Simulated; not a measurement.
# NbTeN: convergence and level of theory in optics

How far do the settings move the optical read-outs of NbTeN?

Method: DFT, PBE, plane-wave PAW, default files, scalar-relativistic, independent-particle optical response without local fields.

Report form: the programs' logs are mostly left out.

## Step 1: The structure

The cell holds 6 atoms: 2 Te, 2 Nb and 2 N. Cell: a = 3.584 Å, b = 3.584 Å, c = 35.308 Å, α = 90.0°, β = 90.0°, γ = 90.0°. It derives from NbTeN. One layer cut from layered NbTeN. Vacuum lies along c. The height across the vacuum is the one that the program set for its solve, not the one typed.

## Step 2: Relaxation

The structure was built or cut out here, so it is relaxed before any spectrum is computed.

This step: DFT, PBE, plane-wave PAW, default files, scalar-relativistic, relaxation.

input.yaml reads:

```yaml
crystal:
  lattice:
    - [3.584273, 0.0, 0.0]
    - [0.0, 3.584273, 0.0]
    - [0.0, 0.0, 21.753876]
  atoms:
    - { symbol: Te, position: [0.0, 0.0, 0.36775056] }
    - { symbol: Te, position: [0.5, 0.5, 0.63224944] }
    - { symbol: Nb, position: [0.5, 0.5, 0.4498096] }
    - { symbol: Nb, position: [0.0, 0.0, 0.5501904] }
    - { symbol: "N", position: [0.5, 0.0, 0.5] }
    - { symbol: "N", position: [0.0, 0.5, 0.5] }
  periodic: [true, true, false]
kpoints:
  mp_grid: { grid: [8, 8, 1] }
scf:
  occupations: { method: fermi_dirac, width: 0.05 }
hamiltonian:
  xc: pbe
  pseudopotentials: { kind: paw }
output:
  forces: true
  stress: true
relax:
  f_tol: 0.02
  max_steps: 50
  cell: {}
```

Run with:

```sh
$ dft run input.yaml --threads 4 --pin off --max-ram 8192MiB --backend cpu --events-out ev --progress --plain --runs-dir out
```

It took 18 s on 4 threads of Intel Xeon Platinum 8488C (Sapphire Rapids), shared host; peak memory 1 GiB.

With the open boundary the program solves in a cell lengthened to 35.3 Å along the normal; volumes below are of that cell.

Step by step:

| step | energy less that of the first step (eV) | largest force component (eV/Å) | volume (Å³) |
| --- | --- | --- | --- |
| 1 | 0.0000 | 0.5489 | 453.60 |
| 2 | -0.0179 | 0.1007 | 450.91 |
| 3 | -0.0190 | 0.0535 | 449.89 |
| 4 | -0.0195 | 0.0031 | 450.90 |
| 5* | -0.0187 | 0.0030 | 450.90 |

Relaxation steps marked * repeat the geometry before them on a plane-wave basis chosen anew for their cell, so energy and pressure can jump there.

Forces are held to the 16 operations that the run works with; a distortion that breaks them can't arise in this run.

| cell as run | before | after | change |
| --- | --- | --- | --- |
| a (Å) | 3.584 | 3.574 | -0.3 % |
| b (Å) | 3.584 | 3.574 | -0.3 % |

The atoms that moved most (Å, along periodic axes as changes of fractional coordinates times the final cell, across vacuum about the mean position):

| atom | dx | dy | dz | length |
| --- | --- | --- | --- | --- |
| Nb3 | 0.000 | 0.000 | 0.024 | 0.024 |
| Nb4 | 0.000 | 0.000 | -0.024 | 0.024 |
| Te1 | 0.000 | 0.000 | 0.011 | 0.011 |
| Te2 | 0.000 | 0.000 | -0.011 | 0.011 |

The relaxed structure:

```xyz
6
Lattice="3.5736 0.0000 0.0000 0.0000 3.5736 0.0000 0.0000 0.0000 35.3078" Properties=species:S:1:pos:R:3
Te    0.0000    0.0000    8.0107
Te    1.7868    1.7868   13.7432
Nb    1.7868    1.7868    9.8095
Nb    0.0000    0.0000   11.9443
N     1.7868    0.0000   10.8769
N     0.0000    1.7868   10.8769
```

The relaxation ends with a largest force component of 0.0030 eV/Å.

## Step 3: Spectrum

The spectrum is a sum over vertical transitions between filled and empty bands at the fixed density, so many empty bands are needed.

This step: DFT, PBE, plane-wave PAW, default files, scalar-relativistic, independent-particle optical response without local fields.

input.yaml reads:

```yaml
crystal:
  lattice:
    - [3.5735777235, 0.0, 0.0]
    - [0.0, 3.5735777235, 0.0]
    - [0.0, 0.0, 20.73]
  atoms:
    - { symbol: Te, position: [0.0, 0.0, 0.3617356687] }
    - { symbol: Te, position: [0.5, 0.5, 0.6382643313] }
    - { symbol: Nb, position: [0.5, 0.5, 0.4485099637] }
    - { symbol: Nb, position: [0.0, 0.0, 0.5514900363] }
    - { symbol: "N", position: [0.5, 0.0, 0.5] }
    - { symbol: "N", position: [0.0, 0.5, 0.5] }
kpoints:
  mp_grid: { grid: [10, 10, 1] }
scf:
  occupations: { method: fermi_dirac, width: 0.1 }
hamiltonian:
  xc: pbe
  pseudopotentials: { kind: paw }
output:
  optics:
    e_range: [0, 12]
    de: 0.05
    sigma: 0.05
    drude_damping: 0.05
    nscf_kmesh: { grid: [14, 14, 1] }
    bands: { spectra_wanted_up_to: 12 }
```

It took 39 s on 4 threads; peak memory 1.7 GiB.

Numbers from this step:

* strongest absorbance peak: 3.188 eV
* peak absorbance: 26.30 %
* bands summed: 95
* spectra valid up to: 19.17 eV
* program's estimate of the k-sum error in Im epsilon: 0.31 %
* electrons in the f-sum: 42.20

The absorbance of the free sheet, E ∥ x or y has structure finer than the step of the table below, so its rows give means over 0.25 eV, whole bins alone (the curve runs from 0.3 to 12 eV). Peaks (eV: height): 0.500: 7.95, 2.550: 22.5, 3.200: 26.2, 4.350: 21.1, 5.350: 18.2, 7.300: 17.6, 8.100: 21.4.

The absorbance of the free sheet, E ∥ x or y by photon energy; means over each step:

| photon energy (eV) | absorbance of the free sheet, E ∥ x or y (%) |
| --- | --- |
| 0.50 | 7.08 |
| 0.75 | 5.09 |
| 1.00 | 4.70 |
| 1.25 | 8.68 |
| 1.50 | 8.48 |
| 1.75 | 9.13 |
| 2.00 | 13.1 |
| 2.25 | 16.5 |
| 2.50 | 20.6 |
| 2.75 | 20.5 |
| 3.00 | 23.7 |
| 3.25 | 22.3 |
| 3.50 | 17.0 |
| 3.75 | 16.7 |
| 4.00 | 19.0 |
| 4.25 | 20.4 |
| 4.50 | 17.9 |
| 4.75 | 16.8 |
| 5.00 | 15.5 |
| 5.25 | 17.1 |
| 5.50 | 13.8 |
| 5.75 | 12.9 |
| 6.00 | 13.8 |
| 6.25 | 12.6 |
| 6.50 | 14.3 |
| 6.75 | 15.0 |
| 7.00 | 14.1 |
| 7.25 | 16.4 |
| 7.50 | 14.8 |
| 7.75 | 19.2 |
| 8.00 | 20.6 |
| 8.25 | 20.2 |
| 8.50 | 19.5 |
| 8.75 | 16.7 |
| 9.00 | 14.7 |
| 9.25 | 13.8 |
| 9.50 | 12.6 |
| 9.75 | 11.1 |
| 10.00 | 10.3 |
| 10.25 | 9.27 |
| 10.50 | 8.21 |
| 10.75 | 7.53 |
| 11.00 | 6.04 |
| 11.25 | 5.51 |
| 11.50 | 5.33 |
| 11.75 | 5.77 |

## Step 4: Functional PBEsol

Another local or semilocal functional on the same cell shows how much of the result is the choice of functional.

This step: DFT, PBEsol, plane-wave PAW, default files, scalar-relativistic, independent-particle optical response without local fields.

input.yaml: that of step 3 with these lines changed.

```diff
@@ -17,3 +17,3 @@
 hamiltonian:
-  xc: pbe
+  xc: pbesol
   pseudopotentials: { kind: paw }
```

The job ended after 55 s (4 threads; peak memory 1.7 GiB).

Numbers from this step:

* strongest absorbance peak: 3.170 eV
* peak absorbance: 26.13 %
* program's estimate of the k-sum error in Im epsilon: 0.33 %
* electrons in the f-sum: 42.30

The absorbance of the free sheet has structure finer than the step of the table below, so its rows give means over 0.25 eV, whole bins alone (the curve runs from 0.3 to 12 eV). Peaks (eV: height): base run 0.500: 7.95, 2.550: 22.5, 3.200: 26.2, 4.350: 21.1, 5.350: 18.2, 7.300: 17.6, 8.100: 21.4; functional PBEsol 2.550: 22.5, 3.150: 26.0, 4.350: 21.3, 5.350: 18.4, 6.600: 16.4, 7.300: 18.2, 8.100: 21.3.

The runs together. Absorbance of the free sheet against photon energy; means over each step:

| photon energy (eV) | base run (%) | functional PBEsol (%) |
| --- | --- | --- |
| 0.50 | 7.08 | 7.18 |
| 0.75 | 5.09 | 5.35 |
| 1.00 | 4.70 | 4.92 |
| 1.25 | 8.68 | 8.90 |
| 1.50 | 8.48 | 8.33 |
| 1.75 | 9.13 | 9.31 |
| 2.00 | 13.1 | 13.3 |
| 2.25 | 16.5 | 16.8 |
| 2.50 | 20.6 | 20.8 |
| 2.75 | 20.5 | 20.8 |
| 3.00 | 23.7 | 24.1 |
| 3.25 | 22.3 | 22.1 |
| 3.50 | 17.0 | 17.0 |
| 3.75 | 16.7 | 16.7 |
| 4.00 | 19.0 | 19.0 |
| 4.25 | 20.4 | 20.3 |
| 4.50 | 17.9 | 18.0 |
| 4.75 | 16.8 | 17.1 |
| 5.00 | 15.5 | 15.7 |
| 5.25 | 17.1 | 17.1 |
| 5.50 | 13.8 | 13.7 |
| 5.75 | 12.9 | 12.7 |
| 6.00 | 13.8 | 13.9 |
| 6.25 | 12.6 | 12.7 |
| 6.50 | 14.3 | 14.8 |
| 6.75 | 15.0 | 15.0 |
| 7.00 | 14.1 | 14.3 |
| 7.25 | 16.4 | 16.4 |
| 7.50 | 14.8 | 14.9 |
| 7.75 | 19.2 | 18.8 |
| 8.00 | 20.6 | 20.4 |
| 8.25 | 20.2 | 19.8 |
| 8.50 | 19.5 | 19.5 |
| 8.75 | 16.7 | 16.7 |
| 9.00 | 14.7 | 14.6 |
| 9.25 | 13.8 | 13.5 |
| 9.50 | 12.6 | 12.8 |
| 9.75 | 11.1 | 11.3 |
| 10.00 | 10.3 | 10.5 |
| 10.25 | 9.27 | 9.22 |
| 10.50 | 8.21 | 8.24 |
| 10.75 | 7.53 | 7.57 |
| 11.00 | 6.04 | 6.20 |
| 11.25 | 5.51 | 5.44 |
| 11.50 | 5.33 | 5.20 |
| 11.75 | 5.77 | 5.77 |

The strongest peak goes from 3.19 to 3.17 eV, at 1.4 times the base run's time.

## Step 5: Outcome

| Item | Value |
| --- | --- |
| strongest absorbance peak | 3.19 eV |
| peak absorbance | 26.3 % |

**Reading.** In the base run the highest peak of the absorbance, the carriers’ rise at the lowest energies apart, is 26.3 % of normally incident light, at 3.19 eV (E ∥ x, up to 12 eV). The carriers' damping of 0.05 eV is typed, not computed; it shapes the response at the lowest energies. Spin-orbit coupling is left out although heavy atoms are present. In the base run the cell is 20.7 Å high, and the in-plane polarisability is (ε − 1) times that height over 4π; a run in another cell uses its own height. The Fermi-Dirac width of 0.1 eV acts as an electron temperature of 1200 K in the carriers' term.

[Logs are printed without paths, hosts, clocks, repeated set-up lines and the standing remarks that a program may print on its own settings, such as how far it seeks lower states.]

[Hosts, paths, dates, database ids (printed as entryN), source tags and the programs' standing remarks are cut or masked in the printed files.]
